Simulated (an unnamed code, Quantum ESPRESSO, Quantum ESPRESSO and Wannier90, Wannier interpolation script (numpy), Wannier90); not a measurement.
# MnAs: anomalous Hall and Nernst conductivities from Wannier functions

Aim: the intrinsic anomalous Hall and Nernst conductivities of MnAs, and how far they are converged.

Method: PBE, plane waves, spinors with spin–orbit coupling; Wannier interpolation, in Quantum ESPRESSO and Wannier90.

The database entry behind the starting cell differs from later determinations by our own check (0.1 to 0.3 % short, probably kX units), so it need not match the best structure at ambient conditions.

### 1. The structure

It takes space group P6_3/mmc (No. 194, hexagonal). The conventional cell has a = 3.710 Å, b = 3.710 Å, c = 5.691 Å, α = 90.00°, β = 90.00°, γ = 120.00°. Mn has 6 As at 2.57 Å and 2 Mn at 2.85 Å nearest. Nearest to As lie 6 Mn at 2.57 Å. Farther neighbours are not listed.

The cell is taken from the Crystallography Open Database. 

### 2. Self-consistent run

Anomalous and spin Hall currents need spin–orbit coupling here, so the states are spinors from the start. The run fixes the density and the energy scale for the windows of the Wannier step. With the coupling on, the direction of the moments lowers the symmetry and decides which components may be finite.

Starting order: parallel moments, majority spin along (1.00, 0.00, 0.00).

The input, scf.in:

```
&control
  calculation = 'scf', prefix = 'w', outdir = './tmp', pseudo_dir = './pseudo'
/
&system
  ibrav = 0, nat = 4, ntyp = 2
  ecutwfc = 82
  occupations = 'smearing', smearing = 'fd', degauss = 0.003675
  nbnd = 91
  noncolin = .true., lspinorb = .true.
  starting_magnetization(1) = 0.350, angle1(1) = 90.0000, angle2(1) = 0.0000
/
&electrons
  conv_thr = 1e-09, mixing_beta = 0.4, mixing_mode = 'plain', electron_maxstep = 100
/
CELL_PARAMETERS angstrom
 3.71000000 0.00000000 0.00000000
 -1.85500000 3.21295425 0.00000000
 0.00000000 0.00000000 5.69100000
ATOMIC_SPECIES
 Mn 1.0 Mn.upf
 As 1.0 As.upf
ATOMIC_POSITIONS crystal
 Mn 0.00000000 0.00000000 0.00000000
 Mn 0.00000000 0.00000000 0.50000000
 As 0.33333333 0.66666667 0.25000000
 As 0.66666667 0.33333333 0.75000000
K_POINTS automatic
 7 7 4 0 0 0
```

Started as:

```bash
$ OMP_NUM_THREADS=1 mpirun -n 4 pw.x -nk 4 -in scf.in > scf.out
```

Log:

```text
[excerpt: banner, timings and solver notes left out]
Program PWSCF v.7.5 starts
     bravais-lattice index     =            0
     lattice parameter (alat)  =       7.0109  a.u.
     unit-cell volume          =     457.7872 (a.u.)^3
     number of atoms/cell      =            4
     number of atomic types    =            2
     number of electrons       =        60.00
     number of Kohn-Sham states=           91
     kinetic-energy cutoff     =      82.0000  Ry
     charge density cutoff     =     328.0000  Ry
     scf convergence threshold =      1.0E-09
     mixing beta               =       0.4000
     number of iterations used =            8  plain     mixing
     Exchange-correlation= PBE
                           (   1   4   3   4   0   0   0)
     Noncollinear calculation with spin-orbit
     celldm(1)=   7.010884  celldm(2)=   0.000000  celldm(3)=   0.000000
     celldm(4)=   0.000000  celldm(5)=   0.000000  celldm(6)=   0.000000
     crystal axes: (cart. coord. in units of alat)
               a(1) = (   1.000000   0.000000   0.000000 )
               a(2) = (  -0.500000   0.866025   0.000000 )
               a(3) = (   0.000000   0.000000   1.533962 )
     reciprocal axes: (cart. coord. in units 2 pi/alat)
               b(1) = (  1.000000  0.577350 -0.000000 )
               b(2) = (  0.000000  1.154701  0.000000 )
               b(3) = (  0.000000 -0.000000  0.651907 )
     PseudoPot. # 1 for Mn read from file:
     ./pseudo/Mn.upf
     Pseudo is Norm-conserving + core correction, Zval = 15.0
     Generated using ONCVPSP code by D. R. Hamann
     PseudoPot. # 2 for As read from file:
     ./pseudo/As.upf
     Pseudo is Norm-conserving + core correction, Zval = 15.0
     Generated using ONCVPSP code by D. R. Hamann
     atomic species   valence    mass     pseudopotential
     Mn               15.00     1.00000     Mn( 1.00)
     As               15.00     1.00000     As( 1.00)
      8 Sym. Ops., with inversion, found ( 4 have fractional translation)
   Cartesian axes
     site n.     atom                  positions (alat units)
         1        Mn     tau(   1) = (   0.0000000   0.0000000   0.0000000  )
         2        Mn     tau(   2) = (   0.0000000   0.0000000   0.7669811  )
         3        As     tau(   3) = (  -0.0000000   0.5773503   0.3834906  )
         4        As     tau(   4) = (   0.5000000   0.2886751   1.1504717  )
     number of k points=    48  Fermi-Dirac smearing, width (Ry)=  0.0037
                       cart. coord. in units 2pi/alat
[... cut ...]
     7.7797   8.1910   8.2821   8.6304   8.6990   9.2192   9.5481   9.6891
    10.1538  10.2909  10.7989  10.8301  10.9836  11.0802  11.1218  11.3737
    11.5378  11.7230  12.1192  12.7753  13.6305  14.0763  14.3435  14.4417
    14.5311  14.6631  14.7396  15.0331  15.3177  15.4939  16.4247  16.8166
    17.8487  18.9614  20.0874  20.6414  21.3204  21.5153  21.7923  22.0231
    22.5047  22.8149  22.9422  23.2554  24.2478  24.5227  24.5953  25.1037
    26.0603  26.3750  27.6608
          k = 0.5714-0.0000 0.3260 (  5756 PWs)   bands (ev):
   -67.5536 -67.5536 -64.2630 -64.2630 -36.9128 -36.9128 -36.6169 -36.6169
   -35.9558 -35.9558 -33.2484 -33.2484 -32.8695 -32.8695 -32.5118 -32.5118
   -22.6803 -22.6803 -22.6693 -22.6693 -22.6611 -22.6611 -22.6590 -22.6590
   -21.9583 -21.9583 -21.9504 -21.9504 -21.9422 -21.9422 -21.9313 -21.9313
   -21.9283 -21.9283 -21.9262 -21.9262   2.6352   2.6352   2.7117   2.7117
     8.0274   8.0274   8.3692   8.3692   9.0168   9.0168   9.4498   9.4498
     9.8392   9.8392  10.8050  10.8050  11.2845  11.2845  11.3419  11.3419
    11.6532  11.6532  12.1614  12.1614  13.9137  13.9137  14.3379  14.3379
    14.6643  14.6643  15.1924  15.1924  15.9572  15.9572  17.3861  17.3861
    19.0422  19.0422  19.6643  19.6643  20.5142  20.5142  21.2244  21.2244
    22.4084  22.4084  22.9028  22.9028  23.4575  23.4575  23.8006  23.8006
    26.7210  26.7210  27.0821
     the Fermi energy is    13.5363 ev
!    total energy              =    -859.85225974 Ry
     estimated scf accuracy    <          6.0E-10 Ry
     smearing contrib. (-TS)   =      -0.00127039 Ry
     internal energy E=F+TS    =    -859.85098936 Ry
     The total energy is F=E-TS. E is the sum of the following terms:
     one-electron contribution =    -401.07679269 Ry
     hartree contribution      =     231.79945383 Ry
     xc contribution           =    -168.38365274 Ry
     ewald contribution        =    -522.18999775 Ry
     total magnetization       =     6.43     0.00     0.00 Bohr mag/cell
     absolute magnetization    =     7.23 Bohr mag/cell
     convergence has been achieved in  11 iterations
     XML data file, charge density, pseudopotentials, collected wavefunctions
     Called by init_run:
     Called by electrons:
     Called by c_bands:
     Called by *egterg:
     Called by h_psi:
                                        0.00s GPU  (     603 calls)
     General routines
     Parallel routines
=------------------------------------------------------------------------------=
   JOB DONE.
=------------------------------------------------------------------------------=
=------------------------------------------------------------------------------=
   JOB DONE.
=------------------------------------------------------------------------------=
```

The job ended after 5.5 min (4 MPI ranks of Arm Neoverse V1, shared host).

Read from the output:

```
Fermi energy           : 13.54 eV
magnetization          : 6.43, 0, 0 μB
absolute magnetization : 7.23 μB
```

Spin moment in the sphere by atom:

```tsv
atom	x (μB)	y (μB)	z (μB)	size
Mn1	3.24	0.00	0.00	3.24
Mn2	3.24	0.00	0.00	3.24
As3	-0.13	0.00	0.00	0.13
As4	-0.13	0.00	0.00	0.13
```

The run ends ferromagnetic, in the typed pattern.

### 3. States along a path

A path that lies mostly off the mesh serves as the test of the interpolation.

The input, bands.in:

```
&control
  calculation = 'bands', prefix = 'w', outdir = './tmp', pseudo_dir = './pseudo', verbosity = 'low'
/
&system
  ibrav = 0, nat = 4, ntyp = 2
  ecutwfc = 82
  occupations = 'smearing', smearing = 'fd', degauss = 0.003675
  nbnd = 91
  noncolin = .true., lspinorb = .true.
  starting_magnetization(1) = 0.350, angle1(1) = 90.0000, angle2(1) = 0.0000
/
&electrons
  conv_thr = 1e-09, mixing_beta = 0.4, mixing_mode = 'plain', electron_maxstep = 100, diago_full_acc = .true.
/
CELL_PARAMETERS angstrom
 3.71000000 0.00000000 0.00000000
 -1.85500000 3.21295425 0.00000000
 0.00000000 0.00000000 5.69100000
ATOMIC_SPECIES
 Mn 1.0 Mn.upf
 As 1.0 As.upf
ATOMIC_POSITIONS crystal
 Mn 0.00000000 0.00000000 0.00000000
 Mn 0.00000000 0.00000000 0.50000000
 As 0.33333333 0.66666667 0.25000000
 As 0.66666667 0.33333333 0.75000000
K_POINTS crystal_b
6
 0.00000000 0.00000000 0.00000000 10
 0.50000000 -0.00000000 0.00000000 10
 0.33333333 0.33333333 0.00000000 10
 0.00000000 0.00000000 0.00000000 10
 0.00000000 0.00000000 0.50000000 10
 0.50000000 -0.00000000 0.50000000 10
```

Started as:

```bash
$ OMP_NUM_THREADS=1 mpirun -n 4 pw.x -nk 4 -in bands.in > bands.out
```

Log:

```text
[excerpt: banner, timings and solver notes left out]
[banner, memory and clock lines left out]
     bravais-lattice index     =            0
     lattice parameter (alat)  =       7.0109  a.u.
     unit-cell volume          =     457.7872 (a.u.)^3
     number of atoms/cell      =            4
     number of atomic types    =            2
     number of electrons       =        60.00
     number of Kohn-Sham states=           91
     kinetic-energy cutoff     =      82.0000  Ry
     charge density cutoff     =     328.0000  Ry
     Exchange-correlation= PBE
[...]
7.4762   7.4762   7.7620   7.7620   9.8507   9.8507   9.9230   9.9230
    10.8696  10.8696  11.0749  11.0749  11.0941  11.0941  11.1960  11.1960
    11.4568  11.4568  13.5038  13.5038  13.9099  13.9099  14.5731  14.5731
    14.6868  14.6868  14.7459  14.7459  15.6666  15.6666  16.5671  16.5671
    17.5585  17.5585  18.0683  18.0683  19.9554  19.9554  20.9092  20.9092
    23.6169  23.6169  24.2204  24.2204  25.3086  25.3086  25.9535  25.9535
    27.7205  27.7205  27.9155
     XML data file, pseudopotentials, collected wavefunctions
                                        0.00s GPU  (     785 calls)
                                        0.00s GPU  (     785 calls)
```

Run time: 5.1 min. Hardware: 4 MPI ranks.

### 4. Non-self-consistent run

This interface needs every point of a uniform mesh, without symmetry, and many empty states for the outer window.

The input, nscf.in:

```
&control
  calculation = 'nscf', prefix = 'w', outdir = './tmp', pseudo_dir = './pseudo', verbosity = 'low'
/
&system
  ibrav = 0, nat = 4, ntyp = 2
  ecutwfc = 82
  occupations = 'smearing', smearing = 'fd', degauss = 0.003675
  nbnd = 142
  noncolin = .true., lspinorb = .true.
  starting_magnetization(1) = 0.350, angle1(1) = 90.0000, angle2(1) = 0.0000
  nosym = .true., noinv = .true.
/
&electrons
  conv_thr = 1e-09, mixing_beta = 0.4, mixing_mode = 'plain', electron_maxstep = 100, diago_full_acc = .true.
/
CELL_PARAMETERS angstrom
 3.71000000 0.00000000 0.00000000
 -1.85500000 3.21295425 0.00000000
 0.00000000 0.00000000 5.69100000
ATOMIC_SPECIES
 Mn 1.0 Mn.upf
 As 1.0 As.upf
ATOMIC_POSITIONS crystal
 Mn 0.00000000 0.00000000 0.00000000
 Mn 0.00000000 0.00000000 0.50000000
 As 0.33333333 0.66666667 0.25000000
 As 0.66666667 0.33333333 0.75000000
K_POINTS crystal
48
 0.0000000000 0.0000000000 0.0000000000 0.02083333
 0.0000000000 0.0000000000 0.3333333333 0.02083333
 0.0000000000 0.0000000000 0.6666666667 0.02083333
 ... (the rest of the uniform mesh)
```

Started as:

```bash
$ OMP_NUM_THREADS=1 mpirun -n 4 pw.x -nk 4 -in nscf.in > nscf.out
```

Log:

```text
[excerpt: banner, timings and solver notes left out]
[banner, memory and clock lines left out]
     bravais-lattice index     =            0
     lattice parameter (alat)  =       7.0109  a.u.
     unit-cell volume          =     457.7872 (a.u.)^3
     number of atoms/cell      =            4
     number of atomic types    =            2
     number of electrons       =        60.00
     number of Kohn-Sham states=          142
     kinetic-energy cutoff     =      82.0000  Ry
     charge density cutoff     =     328.0000  Ry
[...]
33.3548  33.7604  34.7284  34.9966  35.0089  35.0135  35.1769  35.3127
    35.7654  36.3467  37.0638  37.2397  37.3694  37.5198  37.9927  38.0958
    38.4203  38.7710  38.9253  39.2079  39.7395  40.0582  40.1783  40.3496
    40.6609  40.8610  41.9187  42.0441  42.1276  42.1603  42.3629  42.7811
    43.3783  43.5072  43.5957  43.7402  43.7794  44.1945
     the Fermi energy is    13.5760 ev
     (compare with:    13.5363 eV, computed in scf)
     XML data file, pseudopotentials, collected wavefunctions
                                        0.00s GPU  (     646 calls)
                                        0.00s GPU  (     646 calls)
```

The job ended after 7.4 min (4 MPI ranks).

### 5. The interface to Wannier90

Overlaps between neighbouring points give spreads and the position operator; the spin matrices serve the spin current.

The input, pw2wan.in:

```
&inputpp
  outdir = './tmp', prefix = 'w', seedname = 'w'
  write_mmn = .true., write_amn = .true., write_spn = .true., spn_formatted = .true.
/
```

Started as:

```bash
$ OMP_NUM_THREADS=1 mpirun -n 4 pw2wannier90.x -in pw2wan.in > pw2wannier90.out
```

Log:

```text
[excerpt: banner, timings and solver notes left out]
[banner, memory and clock lines left out]
     Reading nscf_save data
     ./tmp/w.save/
     IMPORTANT: XC functional enforced from input :
     Exchange-correlation= PBE
                           (   1   4   3   4   0   0   0)
     Any further DFT definition will be discarded
     Please, verify this is what you really want
     Reading collected, re-writing distributed wavefunctions
      Spin CASE ( non-collinear )
  Wannier mode is: standalone
  -----------------
  *** Reading nnkp
  -----------------
[...]
0.000000    0.000000    0.000000  1  1  1    1.000000
[... cut ...]
  *** Compute  A projections
  Number of local k points =       48
  AMN calculated
  ---------------
  *** Compute  M
  ---------------
  Number of local k points =       48
  MMN calculated
  ------------------
  *** Compute  Spin
  ------------------
  Number of local k points =       48
  SPIN calculated
  *** Orbital terms are not computed
  *** SHC terms are not computed
  ----------------
  *** Write bands
  ----------------
  *** Plot info is not printed
  *** Parity info is not printed
  ------------
  *** Stop pp
  ------------
     Internal routines:
     Internal routines:
```

Run time: 72 s. Hardware: 4 MPI ranks; 4.8 min of CPU time.

### 6. Wannier90

The subspace is chosen for smoothness across the zone with the frozen states kept; with no localisation steps the functions are the projections of the trial orbitals on that subspace.

The input, w.win:

```
num_wann = 52
num_bands = 106
exclude_bands = 1-36
dis_win_max = 44.14
dis_froz_max = 16.54
dis_num_iter = 100
dis_conv_tol = 1e-7
dis_mix_ratio = 0.8
num_iter = 0
conv_tol = 1e-6
conv_window = 4
num_print_cycles = 50
guiding_centres = true
spinors = true
spn_formatted = true
write_u_matrices = true
begin projections
f=0.000000,0.000000,0.000000:s;p;d
f=0.000000,0.000000,0.500000:s;p;d
f=0.333333,0.666667,0.250000:s;p
f=0.666667,0.333333,0.750000:s;p
end projections
begin unit_cell_cart
ang
 3.71000000 0.00000000 0.00000000
 -1.85500000 3.21295425 0.00000000
 0.00000000 0.00000000 5.69100000
end unit_cell_cart
begin atoms_frac
Mn 0.00000000 0.00000000 0.00000000
Mn 0.00000000 0.00000000 0.50000000
As 0.33333333 0.66666667 0.25000000
As 0.66666667 0.33333333 0.75000000
end atoms_frac
mp_grid = 4 4 3
begin kpoints
 0.0000000000 0.0000000000 0.0000000000
 0.0000000000 0.0000000000 0.3333333333
 0.0000000000 0.0000000000 0.6666666667
 ... (the rest of the uniform mesh)
end kpoints
```

Started as:

```bash
$ OMP_NUM_THREADS=1 mpirun -n 4 wannier90.x w > wannier90.out
```

Log:

```text
[excerpt: banners, tables of k-points and intermediate centres left out]
                                    SYSTEM
                                    ------
                              Lattice Vectors (Ang)
                    a_1     3.710000   0.000000   0.000000
                    a_2    -1.855000   3.212954   0.000000
                    a_3     0.000000   0.000000   5.691000
                   Unit Cell Volume:      67.83706  (Ang^3)
                        Reciprocal-Space Vectors (Ang^-1)
                    b_1     1.693581   0.977789  -0.000000
                    b_2     0.000000   1.955579   0.000000
                    b_3     0.000000  -0.000000   1.104056
 *----------------------------------------------------------------------------*
 |   Site       Fractional Coordinate          Cartesian Coordinate (Ang)     |
 +----------------------------------------------------------------------------+
 | mn   1   0.00000   0.00000   0.00000   |    0.00000   0.00000   0.00000    |
 | mn   2   0.00000   0.00000   0.50000   |    0.00000   0.00000   2.84550    |
 | as   1   0.33333   0.66667   0.25000   |   -0.00000   2.14197   1.42275    |
 | as   2   0.66667   0.33333   0.75000   |    1.85500   1.07098   4.26825    |
 *----------------------------------------------------------------------------*
                                ------------
                                K-POINT GRID
                                ------------
             Grid size =  4 x  4 x  3      Total points =   48
 *---------------------------------- MAIN ------------------------------------*
 |  Number of Wannier Functions               :                52             |
[... cut ...]
  WF centre and spread   20  (  0.000000,  0.000000,  2.845500 )     2.05184383
  WF centre and spread   21  (  0.000000, -0.000000,  2.845500 )     2.32080825
  WF centre and spread   22  ( -0.000000,  0.000000,  2.845500 )     2.32080825
  WF centre and spread   23  ( -0.000000, -0.000000,  2.845500 )     2.16359424
  WF centre and spread   24  ( -0.000000, -0.000000,  2.845500 )     2.16359423
  WF centre and spread   25  ( -0.000000, -0.000000,  2.845500 )     2.16360700
  WF centre and spread   26  ( -0.000000,  0.000000,  2.845500 )     2.16360700
  WF centre and spread   27  (  0.000000,  0.000000,  2.845500 )     0.67084979
  WF centre and spread   28  (  0.000000,  0.000000,  2.845500 )     0.67084979
  WF centre and spread   29  ( -0.000000, -0.000000,  2.845500 )     0.68300350
  WF centre and spread   30  ( -0.000000, -0.000000,  2.845500 )     0.68300350
  WF centre and spread   31  (  0.000000, -0.000000,  2.845500 )     0.68299643
  WF centre and spread   32  ( -0.000000,  0.000000,  2.845500 )     0.68299643
  WF centre and spread   33  (  0.000000,  0.000000,  2.845500 )     0.69092785
  WF centre and spread   34  (  0.000000, -0.000000,  2.845500 )     0.69092786
  WF centre and spread   35  ( -0.000000, -0.000000,  2.845500 )     0.69094130
  WF centre and spread   36  ( -0.000000, -0.000000,  2.845500 )     0.69094130
  WF centre and spread   37  ( -0.000017,  2.141980,  1.422750 )     1.11397402
  WF centre and spread   38  ( -0.000017,  2.141980,  1.422750 )     1.11397402
  WF centre and spread   39  ( -0.000001,  2.141973,  1.422750 )     1.41259107
  WF centre and spread   40  ( -0.000001,  2.141973,  1.422750 )     1.41259107
  WF centre and spread   41  (  0.000016,  2.025776,  1.422750 )     1.45294807
  WF centre and spread   42  (  0.000016,  2.025776,  1.422750 )     1.45294807
  WF centre and spread   43  ( -0.000001,  2.261893,  1.422750 )     1.45312286
  WF centre and spread   44  ( -0.000001,  2.261893,  1.422750 )     1.45312286
  WF centre and spread   45  (  1.855017,  1.070974,  4.268250 )     1.11397402
  WF centre and spread   46  (  1.855017,  1.070974,  4.268250 )     1.11397402
  WF centre and spread   47  (  1.855001,  1.070981,  4.268250 )     1.41259107
  WF centre and spread   48  (  1.855001,  1.070981,  4.268250 )     1.41259107
  WF centre and spread   49  (  1.854984,  1.187178,  4.268250 )     1.45294806
  WF centre and spread   50  (  1.854984,  1.187178,  4.268250 )     1.45294806
  WF centre and spread   51  (  1.855001,  0.951061,  4.268250 )     1.45312285
  WF centre and spread   52  (  1.855001,  0.951061,  4.268250 )     1.45312285
  Sum of centres and spreads ( 14.840000, 25.703634, 96.747000 )    70.20483286
         Spreads (Ang^2)       Omega I      =    41.808263340
        ================       Omega D      =     0.006830823
                               Omega OD     =    28.389738753
    Final Spread (Ang^2)       Omega Total  =    70.204832915
 Writing checkpoint file w.chk... done
 *---------------------------------------------------------------------------*
 |                               PLOTTING                                    |
 *---------------------------------------------------------------------------*
 *===========================================================================*
 *===========================================================================*
 All done: wannier90 exiting
```

This step gave:

- gauge-invariant spread: 41.81 Å²
- diagonal spread: 0.006831 Å²
- off-diagonal spread: 28.39 Å²
- total spread: 70.20 Å²

(Part 1 of 3 ends here.)

[Logs and program files are shortened in this print: banners, set-up blocks, solver, clock and traceback lines can be left out without a mark of their own.]

[Logs are printed without paths, hosts, clocks, repeated set-up lines and the standing remarks that a program may print on its own settings, such as how far it seeks lower states.]

[Hosts, paths, dates, database ids (printed as entryN), source tags and the programs' standing remarks are cut or masked in the printed files.]

[Where a cell is said to come from a database of computed structures, the database is the Materials Project.]

[Lattice constants of own cells that a recipe calls measured were typed without a cited source.]
